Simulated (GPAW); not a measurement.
# SiC (Moissanite): plasmons and their dispersion

Wanted: the plasmon energy of SiC (Moissanite) and how it moves with q.

Method: DFT, LDA, plane-wave PAW (GPAW data sets), scalar-relativistic, RPA, finite momentum transfer, in GPAW 26.7.0.

Most raw output is cut from this account.

## (1) The starting structure

It takes space group P6_3mc (No. 186, hexagonal). The conventional cell has a = 3.076 Å, b = 3.076 Å, c = 5.048 Å, α = 90.00°, β = 90.00°, γ = 120.00°. Nearest to Si lie 4 C at 1.87 to 1.94 Å. Nearest to C lie 4 Si at 1.87 to 1.94 Å. Farther neighbours are not listed.

Structure file:

```cif
data_structure
_symmetry_space_group_name_H-M 'P6_3mc'
_symmetry_Int_Tables_number 186
_cell_length_a 3.0760
_cell_length_b 3.0760
_cell_length_c 5.0480
_cell_angle_alpha 90.000
_cell_angle_beta 90.000
_cell_angle_gamma 120.000
_cell_volume 41.36
loop_
_atom_site_label
_atom_site_type_symbol
_atom_site_symmetry_multiplicity
_atom_site_Wyckoff_symbol
_atom_site_fract_x
_atom_site_fract_y
_atom_site_fract_z
_atom_site_occupancy
Si1 Si 2 b 0.66667 0.33333 0.50000 1
C1 C 2 b 0.66667 0.33333 0.88500 1
```

## (2) Ground state

The self-consistent density comes first; it also tells whether there is a gap, which decides the occupations and the need for a Drude term.

This step: DFT, LDA, plane-wave PAW (GPAW data sets), scalar-relativistic, ground state (GPAW 26.7.0).

gs.py reads:

```python
from ase import Atoms
from ase.dft.bandgap import bandgap
from gpaw import GPAW, PW, FermiDirac

atoms = Atoms(['Si', 'Si', 'C', 'C'],
              cell=[[3.076000000000, 0.000000000000, 0.000000000000],
                    [-1.538000000000, 2.663894142000, 0.000000000000],
                    [0.000000000000, 0.000000000000, 5.048000000000]],
              scaled_positions=[[0.666666666700, 0.333333333300, 0.500000000000],
                                [0.333333333300, 0.666666666700, 0.000000000000],
                                [0.666666666700, 0.333333333300, 0.885000000000],
                                [0.333333333300, 0.666666666700, 0.385000000000]],
              pbc=[True, True, True])
atoms.calc = GPAW(mode=PW(500), xc='LDA', kpts={'size': (9, 9, 5), 'gamma': True},
                  occupations=FermiDirac(0.05), maxiter=150, txt='gs.txt')
print('energy (eV)', atoms.get_potential_energy())
print('Fermi level (eV)', atoms.calc.get_fermi_level())
print('valence electrons', atoms.calc.get_number_of_electrons())
print('gap (eV)', bandgap(atoms.calc, output=None)[0])
print('direct gap (eV)', bandgap(atoms.calc, direct=True, output=None)[0])
atoms.calc.write('gs.gpw')
```

Launch:

```sh
$ OMP_NUM_THREADS=1 python gs.py
```

The job ended after 9.1 s (1 thread of Arm Neoverse V2, shared host; peak memory 0.15 GiB).

This step gave:

* energy: -33.13 eV
* Fermi energy: 9.577 eV
* gap on the k-mesh: 2.208 eV
* direct gap on the mesh: 4.015 eV
* electrons: 16

There is a gap, 2.21 eV on this mesh (points off the mesh can give less).

## (3) Bands for the response

At the fixed density, many empty bands are solved on the mesh of the response, since the spectrum sums over them.

This step: DFT, LDA, plane-wave PAW (GPAW data sets), scalar-relativistic, bands at fixed density (GPAW 26.7.0).

nscf.py reads:

```python
from ase.dft.bandgap import bandgap
from gpaw import GPAW, FermiDirac

calc = GPAW('gs.gpw').fixed_density(kpts={'size': (12, 12, 6), 'gamma': True}, nbands=46, convergence={'bands': 40},
                                    occupations=FermiDirac(0.001), txt='nscf.txt')
print('gap (eV)', bandgap(calc, output=None)[0])
print('direct gap (eV)', bandgap(calc, direct=True, output=None)[0])
print('top band over the Fermi level (eV)', min(calc.get_eigenvalues(kpt=k)[39] for k in range(len(calc.get_ibz_k_points()))) - calc.get_fermi_level())
calc.write('full.gpw', mode='all')
```

Launch:

```sh
$ OMP_NUM_THREADS=1 python nscf.py
```

Elapsed: 80 s, on 1 thread; peak memory 0.24 GiB.

Numbers from this step:

| Quantity | Value |
| --- | --- |
| direct gap on the mesh | 3.979 eV |

## (4) Loss at finite momentum

At finite momentum transfer the loss function −Im 1/ε shows plasmons and single-particle transitions.

This step: DFT, LDA, plane-wave PAW (GPAW data sets), scalar-relativistic, RPA, finite momentum transfer (GPAW 26.7.0).

eels.py reads:

```python
import numpy as np
from gpaw.response.df import DielectricFunction

df = DielectricFunction('full.gpw', frequencies={'type': 'nonlinear', 'domega0': 0.03, 'omega2': 8},
                        ecut=50,
                        eta=0.15,
                        nbands=40,
                        txt='df.txt')
for i, q_c in enumerate([[0.0833333333, 0.0000000000, 0.0000000000], [0.1666666667, 0.0000000000, 0.0000000000], [0.2500000000, 0.0000000000, 0.0000000000], [0.3333333333, 0.0000000000, 0.0000000000], [0.4166666667, 0.0000000000, 0.0000000000]]):
    df.get_eels_spectrum(xc='RPA', q_c=np.array(q_c), filename=f'eels_{i}.csv')
```

Launch:

```sh
$ OMP_NUM_THREADS=1 python eels.py
```

Elapsed: 66 s, on 1 thread; peak memory 0.23 GiB.

Read-outs, printed or worked out from the files:

| Item | Value |
| --- | --- |
| centre of weight of the strongest loss peak in the window | 22.53 eV |

The momentum lies along (0.87, 0.50, 0.00); shown as far as the bands summed reach, 33 eV. Loss function −Im 1/ε(q,E) against energy loss; read off at these points:

| energy loss (eV) | q = 0.20 Å⁻¹ | q = 0.39 Å⁻¹ | q = 0.59 Å⁻¹ | q = 0.79 Å⁻¹ | q = 0.98 Å⁻¹ |
| --- | --- | --- | --- | --- | --- |
| 0.0 | 0 | 0 | 0 | 0 | 0 |
| 1.0 | 7.0e-4 | 6.8e-4 | 6.7e-4 | 6.7e-4 | 6.6e-4 |
| 2.0 | 0.00146 | 0.00143 | 0.00144 | 0.00147 | 0.00148 |
| 3.0 | 0.00238 | 0.00241 | 0.00258 | 0.00299 | 0.00383 |
| 4.0 | 0.00399 | 0.00476 | 0.00846 | 0.0147 | 0.0196 |
| 5.0 | 0.0126 | 0.0210 | 0.0228 | 0.0295 | 0.0275 |
| 6.0 | 0.0299 | 0.0361 | 0.0376 | 0.0420 | 0.0453 |
| 7.0 | 0.0625 | 0.0517 | 0.0583 | 0.0659 | 0.0593 |
| 8.0 | 0.0913 | 0.0694 | 0.0691 | 0.0681 | 0.0695 |
| 9.0 | 0.1000 | 0.0909 | 0.0851 | 0.0846 | 0.0907 |
| 10.0 | 0.115 | 0.112 | 0.112 | 0.111 | 0.113 |
| 11.0 | 0.161 | 0.160 | 0.138 | 0.138 | 0.129 |
| 12.0 | 0.204 | 0.178 | 0.152 | 0.156 | 0.147 |
| 13.0 | 0.223 | 0.213 | 0.209 | 0.177 | 0.175 |
| 14.0 | 0.262 | 0.260 | 0.230 | 0.217 | 0.206 |
| 15.0 | 0.329 | 0.316 | 0.296 | 0.258 | 0.247 |
| 16.0 | 0.403 | 0.397 | 0.352 | 0.355 | 0.302 |
| 17.0 | 0.502 | 0.484 | 0.482 | 0.458 | 0.406 |
| 18.0 | 0.667 | 0.658 | 0.669 | 0.631 | 0.557 |
| 19.0 | 0.975 | 0.995 | 0.941 | 0.871 | 0.745 |
| 20.0 | 1.54 | 1.46 | 1.35 | 1.22 | 1.11 |
| 21.0 | 3.08 | 2.46 | 1.84 | 1.61 | 1.31 |
| 22.0 | 3.95 | 3.37 | 2.45 | 1.71 | 1.42 |
| 23.0 | 3.16 | 3.19 | 2.68 | 2.03 | 1.35 |
| 23.3 | 2.96 | 3.06 | 2.84 | 2.10 | 1.44 |
| 24.0 | 2.79 | 2.78 | 2.68 | 2.17 | 1.63 |
| 25.0 | 2.47 | 2.55 | 2.58 | 2.36 | 1.70 |
| 26.0 | 1.66 | 1.78 | 2.00 | 2.11 | 2.05 |
| 27.0 | 1.14 | 1.29 | 1.52 | 1.78 | 1.83 |
| 28.0 | 0.820 | 0.946 | 1.16 | 1.51 | 1.71 |
| 29.0 | 0.608 | 0.712 | 0.834 | 1.09 | 1.39 |
| 30.0 | 0.559 | 0.579 | 0.683 | 0.868 | 1.13 |
| 31.0 | 0.425 | 0.467 | 0.558 | 0.684 | 0.847 |
| 32.0 | 0.385 | 0.420 | 0.479 | 0.564 | 0.754 |
| 33.0 | 0.332 | 0.365 | 0.422 | 0.531 | 0.687 |

The loss function −Im 1/ε(q,E) (q = 0.20 Å⁻¹) has its highest peak at 21.9 eV.

## (5) What came out

| Property | Result |
| --- | --- |
| centre of weight of the strongest loss peak in the window (loss at finite momentum, q = 0.20 per Å) | 22.5 eV |

At q = 0.20 Å⁻¹ the loss function has distinct maxima near 21.9 eV. Loss at finite momentum: the centre of weight of the main loss peak, taken over the points above half height, moves from 22.5 eV at q = 0.20 Å⁻¹ to 25.5 eV at 0.98 Å⁻¹. Heights and fine structure depend on the k-mesh and the broadening typed. The window ends at 33 eV, and stronger loss can lie above it. Excitons are missing, and the LDA gap sets the onset of loss too low as a rule.

[Machine, clock and banner lines and Python warnings are left out of the logs.]

[Logs are printed without paths, hosts, clocks, repeated set-up lines and the standing remarks that a program may print on its own settings, such as how far it seeks lower states.]

[Hosts, paths, dates, database ids (printed as entryN), source tags and the programs' standing remarks are cut or masked in the printed files.]
